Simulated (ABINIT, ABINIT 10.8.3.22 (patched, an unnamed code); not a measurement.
# Converging GW for Li2HN (R3m) in ABINIT

Aim: raise bands and screening cutoff together for Li2HN (R3m) and follow gap and time.

Calculated with ABINIT 10.8.3.22 (patched build); PBEsol and many-body steps on it, plane waves.

**1. The starting structure**

Symmetry: R3m, No. 160, trigonal system. The conventional cell has a = 3.603 Å, b = 3.603 Å, c = 9.097 Å, α = 90.00°, β = 90.00°, γ = 120.00°. Li has 1 H at 1.76 Å and 3 N at 2.09 Å nearest. Li has 4 N at 2.07 to 2.29 Å and 3 H at 2.08 Å nearest. Nearest to H lie 1 N at 1.03 Å and 4 Li at 1.76 to 2.08 Å. N has 1 H at 1.03 Å and 7 Li at 2.07 to 2.29 Å nearest. Farther neighbours and most contacts between anions are not listed.

The cell and positions are those that the Materials Project relaxed with its own functionals (PBE, PBE+U or r2SCAN), kept fixed.

**2. Empty states on the mesh, 4×4×4 mesh, 91 bands**

This step: ABINIT 10.8.3.22 (patched build); DFT, PBEsol, plane waves, norm-conserving pseudopotentials.

The sums over transitions need many empty states on a uniform mesh; this step solves for them.

Contents of run.abi:

```
acell 3*1.0 Angstrom
rprim 
  1.801550854310 1.040125870694 3.032341226900
  -1.801550854310 1.040125870694 3.032341226900
  0.000000000000 -2.080251741389 3.032341226900
ntypat 3
znucl 3 1 7
natom 4
typat 1 1 2 3
xred 
  0.282210000000 0.282210000000 0.282210000000
  0.747246000000 0.747246000000 0.747246000000
  0.088517000000 0.088517000000 0.088517000000
  0.975026000000 0.975026000000 0.975026000000
pp_dirpath "pseudos"
pseudos "Li.upf, H.upf, N.upf"
ecut 36
ngkpt 4 4 4
nshiftk 1
shiftk 0 0 0
kptopt 1
chksymbreak 0
iscf -2
irdden 1
istwfk *1
nband 91
nbdbuf 8
tolwfr 1e-09
nstep 60
prtvol 0
indata_prefix "in"
outdata_prefix "out"
tmpdata_prefix "tmp"
```

Command:

```
> abinit run.abi > log
```

Numbers of over 12 decimals in the logs are rounded to 6 here.

The log of the run:

```text
.Version 10.8.3.22 of ABINIT. v10.8.2 released Aug 2026.

 Symmetries : space group R3 m (#160); Bravais hR (rhombohedral)
[... echo of the input left out ...]
== DATASET  1 ==================================================================
-   mpi_nproc: 1, omp_nthreads: -1 (-1 if OMP is not activated)

--- !DatasetInfo
iteration_state: {dtset: 1, }
dimensions: {natom: 4, nkpt: 13, mband: 91, nsppol: 1, nspinor: 1, nspden: 1, mpw: 2393, }
cutoff_energies: {ecut:  36.0, pawecutdg:  -1.0, }
[...]
3.38784    3.46328    3.47474    3.47474    3.55878    3.55878    3.56822    3.60286
   3.60286    3.61822    3.61822    3.66678    3.68075    3.68075    3.72990    3.72993
   3.73372    3.75151    3.77851
 prteigrs : prtvol=0 or 1, do not print more k-points.

== END DATASET(S) ==============================================================
================================================================================

 -outvars: echo values of variables after computation  --------
            nband          91
             nkpt          13
          spgroup         160
 [... the other variables as echoed above ...]

 Calculation completed.
```

Wall time 65 s (1 MPI rank of Arm Neoverse V1, shared host); peak memory 0.1 GiB.

This step gave:

- gap: 2.408 eV
- k of the valence top: 0, 0, 0
- k of the conduction bottom: 0, 0, 0
- least direct gap: 2.408 eV
- k points computed: 13
- lowest point of the top converged band, above the valence top: 89.4855 eV

On this mesh the gap is 2.408 eV.

The density comes from a self-consistent run that is not shown.

**3. Screening, 4×4×4 mesh, 15 bands, screening to 62.6 eV**

The RPA dielectric matrix is built and inverted for each q.

This step: RPA screening on PBEsol, plane waves, norm-conserving pseudopotentials.

run.abi, as its differences from that of step 2:

```diff
@@ -22,10 +22,11 @@
 chksymbreak 0
-iscf -2
-irdden 1
 istwfk *1
-nband 91
-nbdbuf 8
-tolwfr 1e-09
-nstep 60
-prtvol 0
+occopt 1
+irdwfk 1
+optdriver 3
+nband 15
+ecuteps 2.3
+inclvkb 2
+awtr 1
+symchi 1
 indata_prefix "in"
```

Command:

```
> abinit run.abi > log
```

The log of the run:

```text
.Version 10.8.3.22 of ABINIT. v10.8.2 released Aug 2026.

 Symmetries : space group R3 m (#160); Bravais hR (rhombohedral)
[... echo of the input left out ...]
== DATASET  1 ==================================================================
-   mpi_nproc: 1, omp_nthreads: -1 (-1 if OMP is not activated)

--- !DatasetInfo
iteration_state: {dtset: 1, }
dimensions: {natom: 4, nkpt: 13, mband: 15, nsppol: 1, nspinor: 1, nspden: 1, mpw: 2393, }
cutoff_energies: {ecut:  36.0, pawecutdg:  -1.0, }
electrons: {nelect:   1.20000000E+01, charge:   0.00000000E+00, occopt:   1.00000000E+00, tsmear:   1.00000000E-02, }

 SCREENING: Calculation of the susceptibility and dielectric matrices

 Based on a program developped by R.W. Godby, V. Olevano, G. Onida, and L. Reining.
 Incorporated in ABINIT by V. Olevano, G.-M. Rignanese, and M. Torrent.
.Using double precision arithmetic ; gwpc =  8

[... cell and pseudopotentials left out ...]
--------------------------------------------------------------------------------

 ==== K-mesh for the wavefunctions ====
 Number of points in the irreducible wedge :    13
[... list of points left out ...]
 Together with  6 symmetry operations and time-reversal symmetry
 yields    64 points in the full Brillouin Zone.

 ==== Q-mesh for the screening function ====
 Number of points in the irreducible wedge :    13
[... list of points left out ...]
 Together with  6 symmetry operations and time-reversal symmetry
 yields    64 points in the full Brillouin Zone.

 setmesh: FFT mesh size selected  =    24x   24x   24
          total number of points  =        13824

 vcoul_init : cutoff-mode = AUXILIARY_FUNCTION
 q-points for optical limit:   1
     1)      0.000010    0.000020    0.000030

- screening: taking advantage of time-reversal symmetry
- Maximum band index for partially occupied states nbvw = 6
- Remaining bands to be divided among processors   nbcw = 9
- Number of bands treated by each node ~9

 Number of electrons calculated from density =   12.0000; Expected =   12.0000
 average of density, n =  0.052158
 r_s =    1.6603
 omega_plasma =   22.0301 [eV]

 calculating chi0 at frequencies [eV] :
  1    0.000000E+00    0.000000E+00
  2    0.000000E+00    2.203013E+01

--------------------------------------------------------------------------------
  q-point number  1        q = ( 0.000000, 0.000000, 0.000000) [r.l.u.]
--------------------------------------------------------------------------------
[... chi0 elements left out ...]
 For q-point:  0.000010 0.000020 0.000030
  dielectric constant =   3.6546
  dielectric constant without local fields =   4.0755

  Average fulfillment of the sum rule on Im[epsilon] for q-point    1 :     17.94  [%]
[... wings left out ...]
  q-point number  2        q = ( 0.250000, 0.000000, 0.000000) [r.l.u.]
--------------------------------------------------------------------------------
[... chi0 elements left out ...]
  Average fulfillment of the sum rule on Im[epsilon] for q-point    2 :     41.95  [%]

 [... 11 further q-points ...]
```

Wall time 6.6 s (1 MPI rank); peak memory 0.14 GiB.

Numbers from this step:

```
ε∞ with local fields, on this mesh, along the program's q direction : 3.655
the same without local fields                                       : 4.075
plasma frequency                                                    : 22.03 eV
plane waves in the screening matrix                                 : 33
```

Local fields lower ε∞ by 10 %. On a Γ-centred mesh this coarse the value itself is usually too large, while a short band sum pulls it down.

**4. 15 bands, 62.6 eV**

The self-energy is evaluated for the states that the input lists, and the levels follow from it, in one-shot runs by the linearised quasiparticle equation.

This step: G0W0 on PBEsol, plane waves, norm-conserving pseudopotentials.

run.abi, as its differences from that of step 3:

```diff
@@ -25,8 +25,15 @@
 irdwfk 1
-optdriver 3
+optdriver 4
 nband 15
+gwcalctyp 0
+ecutsigx 36
+symsigma 1
+nkptgw 1
+kptgw 
+  0.0000000000 0.0000000000 0.0000000000
+bdgw 
+  5 8
 ecuteps 2.3
-inclvkb 2
-awtr 1
-symchi 1
+irdscr 1
+ppmodel 1
 indata_prefix "in"
```

Command:

```
> abinit run.abi > log
```

The log of the run:

```text
.Version 10.8.3.22 of ABINIT. v10.8.2 released Aug 2026.

 Symmetries : space group R3 m (#160); Bravais hR (rhombohedral)
[... echo of the input left out ...]
== DATASET  1 ==================================================================
-   mpi_nproc: 1, omp_nthreads: -1 (-1 if OMP is not activated)

--- !DatasetInfo
iteration_state: {dtset: 1, }
dimensions: {natom: 4, nkpt: 13, mband: 15, nsppol: 1, nspinor: 1, nspden: 1, mpw: 2393, }
cutoff_energies: {ecut:  36.0, pawecutdg:  -1.0, }
electrons: {nelect:   1.20000000E+01, charge:   0.00000000E+00, occopt:   1.00000000E+00, tsmear:   1.00000000E-02, }

 SIGMA: Calculation of the GW corrections

 Based on a program developped by R.W. Godby, V. Olevano, G. Onida, and L. Reining.
 Incorporated in ABINIT by V. Olevano, G.-M. Rignanese, and M. Torrent.
.Using double precision arithmetic ; gwpc =  8

[... cell and pseudopotentials left out ...]
--------------------------------------------------------------------------------

 ==== K-mesh for the wavefunctions ====
 Number of points in the irreducible wedge :    13
[... list of points left out ...]
 Together with  6 symmetry operations and time-reversal symmetry
 yields    64 points in the full Brillouin Zone.

 ==== Q-mesh for screening function ====
 Number of points in the irreducible wedge :    13
[... list of points left out ...]
 Together with  6 symmetry operations and time-reversal symmetry
 yields    64 points in the full Brillouin Zone.

 vcoul_init : cutoff-mode = AUXILIARY_FUNCTION
 q-points for optical limit:   1
     1)      0.000010    0.000020    0.000030
 setmesh: FFT mesh size selected  =    40x   40x   40
          total number of points  =        64000

 Number of electrons calculated from density =   12.0000; Expected =   12.0000
 average of density, n =  0.052158
 r_s =    1.6603
 omega_plasma =   22.0301 [eV]

 === KS Band Gaps ===
  >>>> For spin  1
   Minimum direct gap =   2.4084 [eV], located at k-point      :   0.0000  0.0000  0.0000
   Fundamental gap    =   2.4084 [eV], Top of valence bands at :   0.0000  0.0000  0.0000
                                       Bottom of conduction at :   0.0000  0.0000  0.0000
 SIGMA fundamental parameters:
 PLASMON POLE MODEL  1
 number of plane-waves for SigmaX                 2373
 number of plane-waves for SigmaC and W             33
 number of plane-waves for wavefunctions          2373
 number of bands                                    15
 number of independent spin polarizations            1
 number of spinorial components                      1
 number of k-points in IBZ                          13
 number of q-points in IBZ                          13
 number of symmetry operations                       6
 number of k-points in BZ                           64
 number of q-points in BZ                           64
 number of frequencies for dSigma/dE                 9
 frequency step for dSigma/dE [eV]                0.25
 number of omega for Sigma on real axis              0
 max omega for Sigma on real axis  [eV]           0.00
 zcut for avoiding poles [eV]                     0.10

 EPSILON^-1 parameters (SCR file):
 dimension of the eps^-1 matrix on file             33
 dimension of the eps^-1 matrix used                33
 number of plane-waves for wavefunctions          2373
 number of bands                                    15
 number of q-points in IBZ                          13
 number of frequencies                               2
 number of real frequencies                          1
 number of imag frequencies                          1

 matrix elements of self-energy operator (all in [eV])

 Perturbative Calculation

--- !SelfEnergy_ee
iteration_state: {dtset: 1, }
kpoint     : [   0.000,    0.000,    0.000, ]
spin       : 1
KS_gap     :    2.408
QP_gap     :    3.880
Delta_QP_KS:    1.471
data: !SigmaeeData |
     Band     E0 <VxcDFT>   SigX SigC(E0)      Z dSigC/dE  Sig(E)    E-E0       E
        5   1.344 -15.942 -19.982   3.824   0.777  -0.288 -16.109  -0.167   1.177
        6   1.344 -15.942 -19.982   3.824   0.777  -0.288 -16.109  -0.167   1.177
        7   3.753 -10.253  -5.816  -2.854   0.824  -0.214  -8.949   1.304   5.057
        8   8.129  -9.332  -4.079  -3.008   0.828  -0.207  -7.473   1.859   9.987

== END DATASET(S) ==============================================================
================================================================================

 -outvars: echo values of variables after computation  --------
           etotal      0.0000000000E+00
            nband          15
             nkpt          13
          spgroup         160
 [... the other variables as echoed above ...]

 Calculation completed.
```

Run time: 2.4 s. Hardware: 1 MPI rank; peak memory 0.16 GiB.

This step gave:

* G0W0 gap on the points computed: 3.880 eV
* starting gap on the mesh: 2.408 eV
* k of the valence top: 0, 0, 0
* k of the conduction bottom: 0, 0, 0
* Z at the valence top: 0.777
* Z at the conduction bottom: 0.824
* least direct G0W0 gap on the computed points: 3.880 eV

The gap on the mesh goes from 2.41 eV to 3.88 eV, a correction of +1.47 eV.

**5. Screening, 4×4×4 mesh, 37 bands, screening to 114.3 eV**

This step: RPA screening on PBEsol, plane waves, norm-conserving pseudopotentials.

run.abi, as its differences from that of step 4:

```diff
@@ -25,15 +25,8 @@
 irdwfk 1
-optdriver 4
-nband 15
-gwcalctyp 0
-ecutsigx 36
-symsigma 1
-nkptgw 1
-kptgw 
-  0.0000000000 0.0000000000 0.0000000000
-bdgw 
-  5 8
-ecuteps 2.3
-irdscr 1
-ppmodel 1
+optdriver 3
+nband 37
+ecuteps 4.2
+inclvkb 2
+awtr 1
+symchi 1
 indata_prefix "in"
```

Command:

```
> abinit run.abi > log
```

The log of the run:

```text
.Version 10.8.3.22 of ABINIT. v10.8.2 released Aug 2026.

 Symmetries : space group R3 m (#160); Bravais hR (rhombohedral)
[... echo of the input left out ...]
== DATASET  1 ==================================================================
-   mpi_nproc: 1, omp_nthreads: -1 (-1 if OMP is not activated)

--- !DatasetInfo
iteration_state: {dtset: 1, }
dimensions: {natom: 4, nkpt: 13, mband: 37, nsppol: 1, nspinor: 1, nspden: 1, mpw: 2393, }
cutoff_energies: {ecut:  36.0, pawecutdg:  -1.0, }
electrons: {nelect:   1.20000000E+01, charge:   0.00000000E+00, occopt:   1.00000000E+00, tsmear:   1.00000000E-02, }

 SCREENING: Calculation of the susceptibility and dielectric matrices

 Based on a program developped by R.W. Godby, V. Olevano, G. Onida, and L. Reining.
 Incorporated in ABINIT by V. Olevano, G.-M. Rignanese, and M. Torrent.
.Using double precision arithmetic ; gwpc =  8

[... cell and pseudopotentials left out ...]
--------------------------------------------------------------------------------

 ==== K-mesh for the wavefunctions ====
 Number of points in the irreducible wedge :    13
[... list of points left out ...]
 Together with  6 symmetry operations and time-reversal symmetry
 yields    64 points in the full Brillouin Zone.

 ==== Q-mesh for the screening function ====
 Number of points in the irreducible wedge :    13
[... list of points left out ...]
 Together with  6 symmetry operations and time-reversal symmetry
 yields    64 points in the full Brillouin Zone.

 setmesh: FFT mesh size selected  =    25x   25x   25
          total number of points  =        15625

 vcoul_init : cutoff-mode = AUXILIARY_FUNCTION
 q-points for optical limit:   1
     1)      0.000010    0.000020    0.000030

- screening: taking advantage of time-reversal symmetry
- Maximum band index for partially occupied states nbvw = 6
- Remaining bands to be divided among processors   nbcw = 31
- Number of bands treated by each node ~31

 Number of electrons calculated from density =   12.0000; Expected =   12.0000
 average of density, n =  0.052158
 r_s =    1.6603
 omega_plasma =   22.0301 [eV]

 calculating chi0 at frequencies [eV] :
  1    0.000000E+00    0.000000E+00
  2    0.000000E+00    2.203013E+01

--------------------------------------------------------------------------------
  q-point number  1        q = ( 0.000000, 0.000000, 0.000000) [r.l.u.]
--------------------------------------------------------------------------------
[... chi0 elements left out ...]
 For q-point:  0.000010 0.000020 0.000030
  dielectric constant =   3.6342
  dielectric constant without local fields =   4.1518

  Average fulfillment of the sum rule on Im[epsilon] for q-point    1 :     50.84  [%]
[... wings left out ...]
  q-point number  2        q = ( 0.250000, 0.000000, 0.000000) [r.l.u.]
--------------------------------------------------------------------------------
[... chi0 elements left out ...]
  Average fulfillment of the sum rule on Im[epsilon] for q-point    2 :     68.56  [%]

 [... 11 further q-points ...]
```

Elapsed: 21 s, on 1 MPI rank; peak memory 0.19 GiB.

This step gave:

```yaml
eps_infinity_with_local_fields_on_this_mesh_along_the_program_s_q_direction: 3.634
the_same_without_local_fields: 4.152
plasma_frequency: 22.03 eV
plane_waves_in_the_screening_matrix: 101
```

(Continued in part 2 of 2.)

[Paths, hosts, dates, memory and timing lines, banners, echoed tables and standing remarks are left out of the program output.]

[Logs are printed without paths, hosts, clocks, repeated set-up lines and the standing remarks that a program may print on its own settings, such as how far it seeks lower states.]

[Runs of the session that timed out or met a known fault of the program may be left out.]

[Hosts, paths, dates, database ids (printed as entryN), source tags and the programs' standing remarks are cut or masked in the printed files.]

[G0W0 gaps are taken among the corrected bands and points alone; a level outside them can change the order at an edge.]

[Where the unnamed code stands beside ABINIT at settings called matched, ABINIT's density can come from a denser mesh and the files from another edition; pairs whose starting gaps differed by over 0.03 eV were left out, so agreement reads better than it is.]
